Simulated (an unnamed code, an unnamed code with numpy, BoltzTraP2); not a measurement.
## LuF3: Seebeck coefficient, 300 K against p-type doping, fitted and tested on a withheld row

System: LuF3, 1 Lu and 3 F in the cell, space group P-3m1. Cell as run: a = 3.799, b = 3.799, c = 4.211 Å, angles 90.0, 90.0, 120.0°, 4 atoms. From the study “Band extrema and thermoelectric coefficients of LuF3”.

Method: DFT LDA, scalar-relativistic, plane waves, PAW (unnamed code). Settings shared by all rows: cutoff 420 eV. Semilocal functionals usually give gaps that are too small, and light masses that are too light along with them. Spin–orbit coupling is left out, which can shift and split bands of the heavier elements.

Boltzmann transport in rigid bands with a constant relaxation time, without phonon drag. Mean of the diagonal.

The table, with one value held back:

```tsv
p-type doping (cm⁻³)	Seebeck coefficient, 300 K (μV/K)
1.000e17	865.5
1.000e18	667.1
3.000e18	572.6
1.000e19	469.3
3.000e19	376.0
1.000e20	?
3.000e20	193.8
1.000e21	118.8
```

Fit the rows given and predict the Seebeck coefficient, 300 K at p-type doping = 1.000e20 cm⁻³.

**Law.** For a non-degenerate semiconductor the Seebeck coefficient moves by (k/e) ln 10 = 198 μV/K for each decade of carriers, a straight line in log10 n. Only rows with |S| over 200 μV/K (a picked bound, near the onset of degeneracy) and past any maximum of |S| are used. In symbols, S = c0 + c1 log10 n, with Seebeck coefficient, 300 K in μV/K.

**Fit.** Least squares on 5 rows: the means are 18.3908 for log10 n and 590.1 for the value; the sums about the means are Sxx = 3.64543 and Sxy = -720.773. So c1 = Sxy/Sxx = -197.719 and c0 = 590.1 − c1 × 18.3908 = 4226.32.

```tsv
p-type doping (cm⁻³)	log10 n	computed	fit	computed − fit
1.000e17	17	865.5	865.10	0.40
1.000e18	18	667.1	667.38	-0.28
3.000e18	18.477	572.6	573.07	-0.47
1.000e19	19	469.3	469.66	-0.36
3.000e19	19.477	376.0	375.35	0.65
```

The slope is -198 μV/K a decade, 100 % of the non-degenerate 198.

**Prediction.** At p-type doping = 1.000e20 cm⁻³, log10 n = 20, so the law predicts 271.94 μV/K. The computed value is 276.8 μV/K, 4.86 above the prediction (1.8 % of it). The row lies beyond the fitted rows, so this is an extrapolation. The miss is 11 times the rms residual of the fit, 0.45.

Measured cost of this study's runs, whether or not they are used above (unnamed code, LDA, LuF3, 4 atoms, cutoff 420 eV), all on 2 threads of Arm Neoverse V2, shared host:

| run | k-mesh | dense mesh | runs | wall time |
| --- | --- | --- | --- | --- |
| SCF | 6×6×4 | – | 1 | 1.2 s |
| cell relaxation | 9×9×6 | – | 2 | 6.2 to 16 s each |
| SCF, dense-mesh levels and bands, from a saved state | 9×9×6 | 18×18×12 | 1 | 13 s |
| SCF and states at listed k-points, from a saved state | 9×9×6 | – | 1 | 7.4 s |

[Launcher and loader lines and one remark on files are left out of these logs.]

[Logs are printed without paths, hosts, clocks, repeated set-up lines and the standing remarks that a program may print on its own settings, such as how far it seeks lower states.]

[Hosts, paths, dates, database ids (printed as entryN), source tags and the programs' standing remarks are cut or masked in the printed files.]
